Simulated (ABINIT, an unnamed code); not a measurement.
# HgS (P3_221): G0W0 with ABINIT, start to end, part 2 of 3

Wanted: ground state, empty states, screening and self-energy for HgS (P3_221).

ABINIT 10.8.3; PBE and many-body steps on it, plane waves. Known limits of the many-body steps: not at the basis limit; no spin-orbit coupling; coarse k mesh.

So far. Step 2 (Ground state): The gap is indirect, with the least direct gap 0.012 eV higher.

**3. Bands along the symmetry lines**

Level of this step: DFT, PBE, plane waves, norm-conserving pseudopotentials (ABINIT).

Levels along a band path, at the cheap level, show where the edges lie and whether the meshes to come will hold them.

run.abi

```
acell 3*1.0 Angstrom
rprim 
  4.430708136521 0.000000000020 0.000000000000
  -2.215354068278 3.837105802972 0.000000000000
  0.000000000000 0.000000000000 9.745591000000
ntypat 2
znucl 80 16
natom 6
typat 1 1 1 2 2 2
xred 
  0.241550000000 -0.000000000000 0.666666666667
  0.758450000000 0.758450000000 -0.000000000000
  0.000000000000 0.241550000000 0.333333333333
  0.543488000000 -0.000000000000 0.166666666667
  0.456512000000 0.456512000000 0.500000000000
  0.000000000000 0.543488000000 0.833333333333
pp_dirpath "pseudos"
pseudos "Hg.upf, S.upf"
ecut 29
iscf -2
irdden 1
kptopt 0
nkpt 39
kpt 
  0.00000000 0.00000000 0.00000000
  0.12500000 0.00000000 0.00000000
  0.25000000 0.00000000 0.00000000
  0.37500000 0.00000000 0.00000000
  0.50000000 0.00000000 0.00000000
  0.45833333 0.08333333 0.00000000
  0.41666666 0.16666666 0.00000000
  0.37500000 0.25000000 0.00000000
  0.33333333 0.33333333 0.00000000
  0.25000000 0.25000000 0.00000000
  0.16666666 0.16666666 0.00000000
  0.08333333 0.08333333 0.00000000
  0.00000000 0.00000000 0.00000000
  0.00000000 0.00000000 0.12500000
  0.00000000 0.00000000 0.25000000
  0.00000000 0.00000000 0.37500000
  0.00000000 0.00000000 0.50000000
  0.12500000 0.00000000 0.50000000
  0.25000000 0.00000000 0.50000000
  0.37500000 0.00000000 0.50000000
  0.50000000 0.00000000 0.50000000
  0.45833333 0.08333333 0.50000000
  0.41666666 0.16666666 0.50000000
  0.37500000 0.25000000 0.50000000
  0.33333333 0.33333333 0.50000000
  0.25000000 0.25000000 0.50000000
  0.16666666 0.16666666 0.50000000
  0.08333333 0.08333333 0.50000000
  0.00000000 0.00000000 0.50000000
  0.50000000 0.00000000 0.50000000
  0.50000000 0.00000000 0.37500000
  0.50000000 0.00000000 0.25000000
  0.50000000 0.00000000 0.12500000
  0.50000000 -0.00000000 0.00000000
  0.33333333 0.33333333 0.50000000
  0.33333333 0.33333333 0.37500000
  0.33333333 0.33333333 0.25000000
  0.33333333 0.33333333 0.12500000
  0.33333333 0.33333333 0.00000000
istwfk *1
nband 46
nbdbuf 2
tolwfr 1e-08
nstep 40
prtwf 0
prtvol 0
indata_prefix "in"
outdata_prefix "out"
tmpdata_prefix "tmp"
```

Run with:

```sh
> OMP_NUM_THREADS=1 mpirun -n 8 abinit run.abi > log
```

Numbers of over 12 decimals in the logs are rounded to 6 here.

Output:

```text
.Version 10.8.3 of ABINIT. v10.8.2 released Aug 2026.

 Symmetries : space group P3_2 2 1 (#154); Bravais hP (primitive hexag.)
[... echo of the input left out ...]
== DATASET  1 ==================================================================
-   mpi_nproc: 8, omp_nthreads: 1 (-1 if OMP is not activated)

--- !DatasetInfo
iteration_state: {dtset: 1, }
dimensions: {natom: 6, nkpt: 39, mband: 46, nsppol: 1, nspinor: 1, nspden: 1, mpw: 8400, }
cutoff_energies: {ecut:  29.0, pawecutdg:  -1.0, }
electrons: {nelect:   7.80000000E+01, charge:   0.00000000E+00, occopt:   1.00000000E+00, tsmear:   1.00000000E-02, }

 Real(R)+Recip(G) space primitive vectors, cartesian coordinates (Bohr,Bohr^-1):
 R(1)=  8.3728249  0.0000000  0.0000000  G(1)=  0.1194340  0.0689553  0.0000000
 R(2)= -4.1864125  7.2510791  0.0000000  G(2)=  0.0000000  0.1379105  0.0000000
 R(3)=  0.0000000  0.0000000 18.4164979  G(3)=  0.0000000  0.0000000  0.0542991
 Unit cell volume ucvol=  1.1181027E+03 bohr^3
 Angles (23,13,12)=  9.00000000E+01  9.00000000E+01  1.20000000E+02 degrees

 getcut: wavevector=  0.0000  0.0000  0.0000  ngfft=  45  45  90
         ecut(hartree)=     29.000   => boxcut(ratio)=   2.01591

--- Pseudopotential description ------------------------------------------------
- Hg Generated using ONCVPSP code by D. R. Hamann
- 80.00000  20.00000  171031                  znucl, zion, pspdat
12 -101130 3 -1 1262                          pspcod,pspxc,lmax,lloc,mmax
     nproj     2     2     2     1
  pspatm : epsatm=   30.47472117
         --- l  ekb(1:nproj) -->
             0   14.521178    2.011109
             1   10.417902    1.317705
             2    2.272031    0.206815
             3    0.937191
 pspatm: atomic psp has been read  and splines computed

- S Generated using ONCVPSP code by D. R. Hamann
- 16.00000   6.00000  171031                  znucl, zion, pspdat
12 -101130 2 -1 1146                          pspcod,pspxc,lmax,lloc,mmax
     nproj     2     2     2     0
  pspatm : epsatm=    9.01821529
         --- l  ekb(1:nproj) -->
[...]
pspatm: atomic psp has been read  and splines computed

--------------------------------------------------------------------------------

================================================================================
 prteigrs : about to open file out_EIG
 Non-SCF case, kpt    1 (  0.00000  0.00000  0.00000), residuals and eigenvalues=
  7.06E-09  5.59E-09  9.13E-09  2.27E-09  3.85E-09  7.55E-09  8.07E-09  2.46E-09
  3.24E-09  2.47E-09  9.15E-09  5.49E-09  8.89E-09  3.78E-09  7.79E-09  7.97E-09
  9.21E-09  9.39E-09  2.27E-09  3.69E-09  3.34E-09  5.38E-09  6.58E-09  8.85E-09
[...]
2.94E-09  7.43E-09  4.14E-09  5.14E-09  5.47E-08  6.31E-07
 -4.0624E+00 -4.0624E+00 -4.0624E+00 -2.1676E+00 -2.1676E+00 -2.1675E+00
 -2.1613E+00 -2.1613E+00 -2.1613E+00 -2.1609E+00 -2.1609E+00 -2.1609E+00
[...]
2.8138E-01  3.2835E-01  3.3598E-01  3.5271E-01
[...]
Non-SCF case, kpt   38 (  0.33333  0.33333  0.12500), residuals and eigenvalues=
[...]
Non-SCF case, kpt   39 (  0.33333  0.33333  0.00000), residuals and eigenvalues=
[...]
--- !ResultsGS
iteration_state: {dtset: 1, }
comment   : Summary of ground state results
lattice_vectors:
- [  8.3728249,   0.0000000,   0.0000000, ]
- [ -4.1864125,   7.2510791,   0.0000000, ]
- [  0.0000000,   0.0000000,  18.4164979, ]
lattice_lengths: [   8.37282,    8.37282,   18.41650, ]
lattice_angles: [ 90.000,  90.000, 120.000, ] # degrees, (23, 13, 12)
lattice_volume:   1.1181027E+03
convergence: {deltae:  0.000E+00, res2:  0.000E+00, residm:  1.000E-08, diffor:  0.000E+00, }
etotal    :  -5.33000736E+02
entropy   :   0.00000000E+00
fermie    :   1.33380578E-01
cartesian_stress_tensor: null
pressure_GPa: null
xred      :
- [  2.4155E-01,   1.2024E-28,   6.6667E-01, Hg]
- [  7.5845E-01,   7.5845E-01,   0.0000E+00, Hg]
- [ -4.5290E-18,   2.4155E-01,   3.3333E-01, Hg]
- [  5.4349E-01,   1.2024E-28,   1.6667E-01,  S]
- [  4.5651E-01,   4.5651E-01,   5.0000E-01,  S]
- [ -4.5290E-18,   5.4349E-01,   8.3333E-01,  S]
cartesian_forces: null
force_length_stats: {min: null, max: null, mean: null, }

 Integrated electronic density in atomic spheres:
 ------------------------------------------------
 Atom  Sphere_radius  Integrated_density
[...]
================================================================================

 ----iterations are completed or convergence reached----

 Mean square residual over all n,k,spin=   56.148E-10; max=  99.997E-10
 reduced coordinates (array xred) for    6 atoms
[...]
0.456512000000      0.456512000000      0.500000000000
      -0.000000000000      0.543488000000      0.833333333333

 cartesian coordinates (angstrom) at end:
[...]
5      1.011336     1.751685     4.872795
    6     -1.204018     2.085421     8.121326
 length scales=  1.889726125908  1.889726125908  1.889726125908 bohr
              =  1.000000000000  1.000000000000  1.000000000000 angstroms
 prteigrs : about to open file out_EIG
 Eigenvalues (hartree) for nkpt=  39  k points:
 kpt#   1, nband= 46, wtk=  1.00000, kpt=  0.0000  0.0000  0.0000 (reduced coord)
[...]
kpt#   2, nband= 46, wtk=  1.00000, kpt=  0.1250  0.0000  0.0000 (reduced coord)
[...]
kpt#   3, nband= 46, wtk=  1.00000, kpt=  0.2500  0.0000  0.0000 (reduced coord)
[...]
kpt#  38, nband= 46, wtk=  1.00000, kpt=  0.3333  0.3333  0.1250 (reduced coord)
[...]
0.24084    0.24733    0.32377    0.32577    0.33017    0.36715
 kpt#  39, nband= 46, wtk=  1.00000, kpt=  0.3333  0.3333  0.0000 (reduced coord)
[...]
-0.07405   -0.07166   -0.07154   -0.07154   -0.07094   -0.06177    0.00292    0.00922
   0.00922    0.03613    0.05554    0.05554    0.10477    0.11239    0.11239    0.23764
   0.24263    0.24263    0.32544    0.32906    0.32906    0.37282

== END DATASET(S) ==============================================================
================================================================================

 -outvars: echo values of variables after computation  --------
            nband          46
             nkpt          39
          spgroup         154
 [... the other variables as echoed above ...]

 Calculation completed.
```

This step gave:

| Item | Value |
| --- | --- |
| gap | 1.668 eV |
| k of the valence top | 0, 0, 0.25 |
| k of the conduction bottom | 0, 0, 0 |
| least direct gap | 1.694 eV |

The gap is 1.668 eV, −0.014 eV from the run before at this level.

The electronic bands at the labelled points (eV, zero at the top of the highest filled band):

| point | band 36 | band 37 | band 38 | band 39 | band 40 | band 41 | band 42 | band 43 |
| --- | --- | --- | --- | --- | --- | --- | --- | --- |
| Γ | -1.23 | -0.11 | -0.03 | -0.03 | 1.67 | 3.42 | 3.42 | 4.65 |
| halfway | -1.29 | -0.77 | -0.39 | -0.16 | 2.44 | 3.24 | 3.77 | 4.01 |
| M | -1.58 | -0.75 | -0.53 | -0.40 | 2.25 | 3.12 | 3.28 | 3.54 |
| halfway | -1.58 | -0.76 | -0.65 | -0.58 | 2.47 | 3.04 | 3.45 | 4.17 |
| K | -2.13 | -0.79 | -0.59 | -0.59 | 2.82 | 2.96 | 2.96 | 5.21 |
| halfway | -1.35 | -0.74 | -0.74 | -0.19 | 2.69 | 3.17 | 3.66 | 4.48 |
| Γ | -1.23 | -0.11 | -0.03 | -0.03 | 1.67 | 3.42 | 3.42 | 4.65 |
| halfway | -1.19 | -0.07 | -0.06 | 0.00 | 1.89 | 3.06 | 3.33 | 4.49 |
| A | -1.16 | -0.08 | -0.01 | -0.01 | 2.45 | 2.45 | 3.21 | 4.51 |
| halfway | -1.26 | -0.62 | -0.42 | -0.20 | 2.61 | 2.89 | 3.71 | 4.11 |
| L | -1.48 | -1.37 | -0.46 | -0.45 | 2.33 | 3.03 | 3.32 | 4.00 |
| halfway | -1.70 | -1.35 | -0.78 | -0.44 | 2.67 | 3.04 | 3.74 | 4.04 |
| H | -1.74 | -1.30 | -1.30 | -0.52 | 3.04 | 3.40 | 3.40 | 4.88 |
| halfway | -1.32 | -0.66 | -0.54 | -0.33 | 2.68 | 2.94 | 3.69 | 4.57 |
| A | -1.16 | -0.08 | -0.01 | -0.01 | 2.45 | 2.45 | 3.21 | 4.51 |
| jump to L | -1.48 | -1.37 | -0.46 | -0.45 | 2.33 | 3.03 | 3.32 | 4.00 |
| halfway | -1.55 | -1.03 | -0.51 | -0.41 | 2.47 | 2.73 | 3.47 | 3.76 |
| M | -1.58 | -0.75 | -0.53 | -0.40 | 2.25 | 3.12 | 3.28 | 3.54 |
| jump to H | -1.74 | -1.30 | -1.30 | -0.52 | 3.04 | 3.40 | 3.40 | 4.88 |
| halfway | -1.90 | -1.01 | -1.00 | -0.46 | 2.94 | 3.07 | 3.25 | 5.05 |
| K | -2.13 | -0.79 | -0.59 | -0.59 | 2.82 | 2.96 | 2.96 | 5.21 |

**4. Empty states on the mesh, 3×3×2 mesh, 360 bands**

The sums over transitions need many empty states on a uniform mesh; this step solves for them.

run.abi

```
acell 3*1.0 Angstrom
rprim 
  4.430708136521 0.000000000020 0.000000000000
  -2.215354068278 3.837105802972 0.000000000000
  0.000000000000 0.000000000000 9.745591000000
ntypat 2
znucl 80 16
natom 6
typat 1 1 1 2 2 2
xred 
  0.241550000000 -0.000000000000 0.666666666667
  0.758450000000 0.758450000000 -0.000000000000
  0.000000000000 0.241550000000 0.333333333333
  0.543488000000 -0.000000000000 0.166666666667
  0.456512000000 0.456512000000 0.500000000000
  0.000000000000 0.543488000000 0.833333333333
pp_dirpath "pseudos"
pseudos "Hg.upf, S.upf"
ecut 29
ngkpt 3 3 2
nshiftk 1
shiftk 0 0 0
kptopt 1
chksymbreak 0
iscf -2
irdden 1
istwfk *1
nband 360
nbdbuf 32
tolwfr 1e-09
nstep 60
prtvol 0
indata_prefix "in"
outdata_prefix "out"
tmpdata_prefix "tmp"
```

Run with:

```sh
> OMP_NUM_THREADS=1 mpirun -n 6 abinit run.abi > log
```

Output:

```text
.Version 10.8.3 of ABINIT. v10.8.2 released Aug 2026.

 Symmetries : space group P3_2 2 1 (#154); Bravais hP (primitive hexag.)
[... echo of the input left out ...]
== DATASET  1 ==================================================================
-   mpi_nproc: 6, omp_nthreads: 1 (-1 if OMP is not activated)

--- !DatasetInfo
iteration_state: {dtset: 1, }
dimensions: {natom: 6, nkpt: 6, mband: 360, nsppol: 1, nspinor: 1, nspden: 1, mpw: 8400, }
cutoff_energies: {ecut:  29.0, pawecutdg:  -1.0, }
electrons: {nelect:   7.80000000E+01, charge:   0.00000000E+00, occopt:   1.00000000E+00, tsmear:   1.00000000E-02, }

 Real(R)+Recip(G) space primitive vectors, cartesian coordinates (Bohr,Bohr^-1):
 R(1)=  8.3728249  0.0000000  0.0000000  G(1)=  0.1194340  0.0689553  0.0000000
 R(2)= -4.1864125  7.2510791  0.0000000  G(2)=  0.0000000  0.1379105  0.0000000
 R(3)=  0.0000000  0.0000000 18.4164979  G(3)=  0.0000000  0.0000000  0.0542991
 Unit cell volume ucvol=  1.1181027E+03 bohr^3
 Angles (23,13,12)=  9.00000000E+01  9.00000000E+01  1.20000000E+02 degrees

 getcut: wavevector=  0.0000  0.0000  0.0000  ngfft=  45  45  90
         ecut(hartree)=     29.000   => boxcut(ratio)=   2.01591

--- Pseudopotential description ------------------------------------------------
- Hg Generated using ONCVPSP code by D. R. Hamann
- 80.00000  20.00000  171031                  znucl, zion, pspdat
12 -101130 3 -1 1262                          pspcod,pspxc,lmax,lloc,mmax
     nproj     2     2     2     1
  pspatm : epsatm=   30.47472117
         --- l  ekb(1:nproj) -->
             0   14.521178    2.011109
             1   10.417902    1.317705
             2    2.272031    0.206815
             3    0.937191
 pspatm: atomic psp has been read  and splines computed

- S Generated using ONCVPSP code by D. R. Hamann
- 16.00000   6.00000  171031                  znucl, zion, pspdat
12 -101130 2 -1 1146                          pspcod,pspxc,lmax,lloc,mmax
     nproj     2     2     2     0
  pspatm : epsatm=    9.01821529
         --- l  ekb(1:nproj) -->
[...]
pspatm: atomic psp has been read  and splines computed

--------------------------------------------------------------------------------

================================================================================
 prteigrs : about to open file out_EIG
 Non-SCF case, kpt    1 (  0.00000  0.00000  0.00000), residuals and eigenvalues=
  4.63E-10  4.41E-10  4.92E-10  3.38E-10  3.55E-10  3.64E-10  4.05E-10  4.36E-10
  4.66E-10  3.20E-10  3.87E-10  4.17E-10  5.10E-10  3.51E-10  7.97E-10  7.13E-11
  9.23E-11  8.94E-11  8.54E-11  9.40E-11  1.06E-10  9.71E-11  8.78E-11  5.90E-11
[...]
-4.0624E+00 -4.0624E+00 -4.0624E+00 -2.1676E+00 -2.1676E+00 -2.1675E+00
 -2.1613E+00 -2.1613E+00 -2.1613E+00 -2.1609E+00 -2.1609E+00 -2.1609E+00
 -3.3025E-01 -2.9927E-01 -2.9927E-01 -1.1756E-01 -1.1756E-01 -9.9787E-02
[...]
3.1084E+00  3.1195E+00  3.1195E+00  3.1413E+00  3.1493E+00  3.1495E+00
  3.1569E+00  3.1589E+00  3.1606E+00  3.1668E+00  3.1754E+00  3.1768E+00
 prteigrs : prtvol=0 or 1, do not print more k-points.

--- !ResultsGS
iteration_state: {dtset: 1, }
comment   : Summary of ground state results
lattice_vectors:
- [  8.3728249,   0.0000000,   0.0000000, ]
- [ -4.1864125,   7.2510791,   0.0000000, ]
- [  0.0000000,   0.0000000,  18.4164979, ]
lattice_lengths: [   8.37282,    8.37282,   18.41650, ]
lattice_angles: [ 90.000,  90.000, 120.000, ] # degrees, (23, 13, 12)
lattice_volume:   1.1181027E+03
convergence: {deltae:  0.000E+00, res2:  0.000E+00, residm:  9.976E-10, diffor:  0.000E+00, }
etotal    :  -5.33000736E+02
entropy   :   0.00000000E+00
fermie    :   1.33380578E-01
cartesian_stress_tensor: null
pressure_GPa: null
xred      :
- [  2.4155E-01,   1.2024E-28,   6.6667E-01, Hg]
- [  7.5845E-01,   7.5845E-01,   0.0000E+00, Hg]
- [ -4.5290E-18,   2.4155E-01,   3.3333E-01, Hg]
- [  5.4349E-01,   1.2024E-28,   1.6667E-01,  S]
- [  4.5651E-01,   4.5651E-01,   5.0000E-01,  S]
- [ -4.5290E-18,   5.4349E-01,   8.3333E-01,  S]
cartesian_forces: null
force_length_stats: {min: null, max: null, mean: null, }

 Integrated electronic density in atomic spheres:
 ------------------------------------------------
 Atom  Sphere_radius  Integrated_density
[...]
================================================================================

 ----iterations are completed or convergence reached----

 Mean square residual over all n,k,spin=   40.008E-11; max=  99.756E-11
 reduced coordinates (array xred) for    6 atoms
[...]
0.456512000000      0.456512000000      0.500000000000
      -0.000000000000      0.543488000000      0.833333333333

 cartesian coordinates (angstrom) at end:
    1      1.070238     4.83e-12     6.497061
    2      1.680235     2.910253     0.000000
    3     -0.535119     0.926853     3.248530
    4      2.408037     1.087e-11     1.624265
    5      1.011336     1.751685     4.872795
    6     -1.204018     2.085421     8.121326
 length scales=  1.889726125908  1.889726125908  1.889726125908 bohr
              =  1.000000000000  1.000000000000  1.000000000000 angstroms
 prteigrs : about to open file out_EIG
 Eigenvalues (hartree) for nkpt=   6  k points:
 kpt#   1, nband=360, wtk=  0.05556, kpt=  0.0000  0.0000  0.0000 (reduced coord)
[...]
3.08514    3.10074    3.10398    3.10398    3.10843    3.11948    3.11952    3.14131
   3.14927    3.14947    3.15694    3.15891    3.16062    3.16685    3.17538    3.17680
 prteigrs : prtvol=0 or 1, do not print more k-points.

== END DATASET(S) ==============================================================
================================================================================

 -outvars: echo values of variables after computation  --------
            nband         360
             nkpt           6
          spgroup         154
 [... the other variables as echoed above ...]

 Calculation completed.
```

Numbers from this step:

```yaml
gap: 1.682 eV
k_of_the_valence_top: 0, 0, 0.5
k_of_the_conduction_bottom: 0, 0, 0
least_direct_gap: 1.694 eV
k_points_computed: 6
lowest_point_of_the_top_converged_band_above_the_valence_top: 77.2643 eV
```

On this mesh the gap is 1.682 eV.

**5. Screening, 3×3×2 mesh, 328 bands, screening to 174.2 eV**

The RPA dielectric matrix is built and inverted for each q.

This step: RPA screening on PBE, plane waves, norm-conserving pseudopotentials.

run.abi: that of step 4 with these lines changed.

```diff
@@ -24,10 +24,11 @@
 chksymbreak 0
-iscf -2
-irdden 1
 istwfk *1
-nband 360
-nbdbuf 32
-tolwfr 1e-09
-nstep 60
-prtvol 0
+occopt 1
+irdwfk 1
+optdriver 3
+nband 328
+ecuteps 6.4
+inclvkb 2
+awtr 1
+symchi 1
 indata_prefix "in"
```

Run with:

```sh
> OMP_NUM_THREADS=1 mpirun -n 8 abinit run.abi > log
```

Output:

```text
.Version 10.8.3 of ABINIT. v10.8.2 released Aug 2026.

 Symmetries : space group P3_2 2 1 (#154); Bravais hP (primitive hexag.)
[... echo of the input left out ...]
== DATASET  1 ==================================================================
-   mpi_nproc: 8, omp_nthreads: 1 (-1 if OMP is not activated)

--- !DatasetInfo
iteration_state: {dtset: 1, }
dimensions: {natom: 6, nkpt: 6, mband: 328, nsppol: 1, nspinor: 1, nspden: 1, mpw: 8400, }
cutoff_energies: {ecut:  29.0, pawecutdg:  -1.0, }
electrons: {nelect:   7.80000000E+01, charge:   0.00000000E+00, occopt:   1.00000000E+00, tsmear:   1.00000000E-02, }

 SCREENING: Calculation of the susceptibility and dielectric matrices

 Based on a program developped by R.W. Godby, V. Olevano, G. Onida, and L. Reining.
 Incorporated in ABINIT by V. Olevano, G.-M. Rignanese, and M. Torrent.
.Using double precision arithmetic ; gwpc =  8

[... cell and pseudopotentials left out ...]
--------------------------------------------------------------------------------

 ==== K-mesh for the wavefunctions ====
 Number of points in the irreducible wedge :     6
[... list of points left out ...]
 Together with  6 symmetry operations and time-reversal symmetry
 yields    18 points in the full Brillouin Zone.

 ==== Q-mesh for the screening function ====
 Number of points in the irreducible wedge :     6
[... list of points left out ...]
 Together with  6 symmetry operations and time-reversal symmetry
 yields    18 points in the full Brillouin Zone.

 setmesh: FFT mesh size selected  =    25x   25x   72
          total number of points  =        45000

 vcoul_init : cutoff-mode = AUXILIARY_FUNCTION
 q-points for optical limit:   1
     1)      0.000010    0.000020    0.000030

- screening: taking advantage of time-reversal symmetry
- Maximum band index for partially occupied states nbvw = 39
- Remaining bands to be divided among processors   nbcw = 289
- Number of bands treated by each node ~36

 Number of electrons calculated from density =   78.0000; Expected =   78.0000
 average of density, n =  0.069761
 r_s =    1.5070
 omega_plasma =   25.4778 [eV]

 calculating chi0 at frequencies [eV] :
  1    0.000000E+00    0.000000E+00
  2    0.000000E+00    2.547781E+01

--------------------------------------------------------------------------------
  q-point number  1        q = ( 0.000000, 0.000000, 0.000000) [r.l.u.]
--------------------------------------------------------------------------------
[... chi0 elements left out ...]
 For q-point:  0.000010 0.000020 0.000030
  dielectric constant =   6.3316
  dielectric constant without local fields =   7.8116

  Average fulfillment of the sum rule on Im[epsilon] for q-point    1 :     79.55  [%]
[... wings left out ...]
  q-point number  2        q = ( 0.333333, 0.000000, 0.000000) [r.l.u.]
--------------------------------------------------------------------------------
[... chi0 elements left out ...]
  Average fulfillment of the sum rule on Im[epsilon] for q-point    2 :     80.96  [%]

 [... 4 further q-points ...]
```

Numbers from this step:

| Quantity | Value |
| --- | --- |
| ε∞ with local fields, on this mesh, along the program's q direction | 6.332 |
| the same without local fields | 7.812 |
| plasma frequency | 25.48 eV |
| plane waves in the screening matrix | 897 |

Local fields lower ε∞ by 19 %. On a Γ-centred mesh this coarse the value itself is usually too large, while a short band sum pulls it down.

[end of part 2 of 3]

[Paths, hosts, dates, memory and timing lines, banners, echoed tables and standing remarks are left out of the program output.]

[Logs are printed without paths, hosts, clocks, repeated set-up lines and the standing remarks that a program may print on its own settings, such as how far it seeks lower states.]

[Runs of the session that timed out or met a known fault of the program may be left out.]

[Hosts, paths, dates, database ids (printed as entryN), source tags and the programs' standing remarks are cut or masked in the printed files.]

[G0W0 gaps are taken among the corrected bands and points alone; a level outside them can change the order at an edge.]

[Where the unnamed code stands beside ABINIT at settings called matched, ABINIT's density can come from a denser mesh and the files from another edition; pairs whose starting gaps differed by over 0.03 eV were left out, so agreement reads better than it is.]
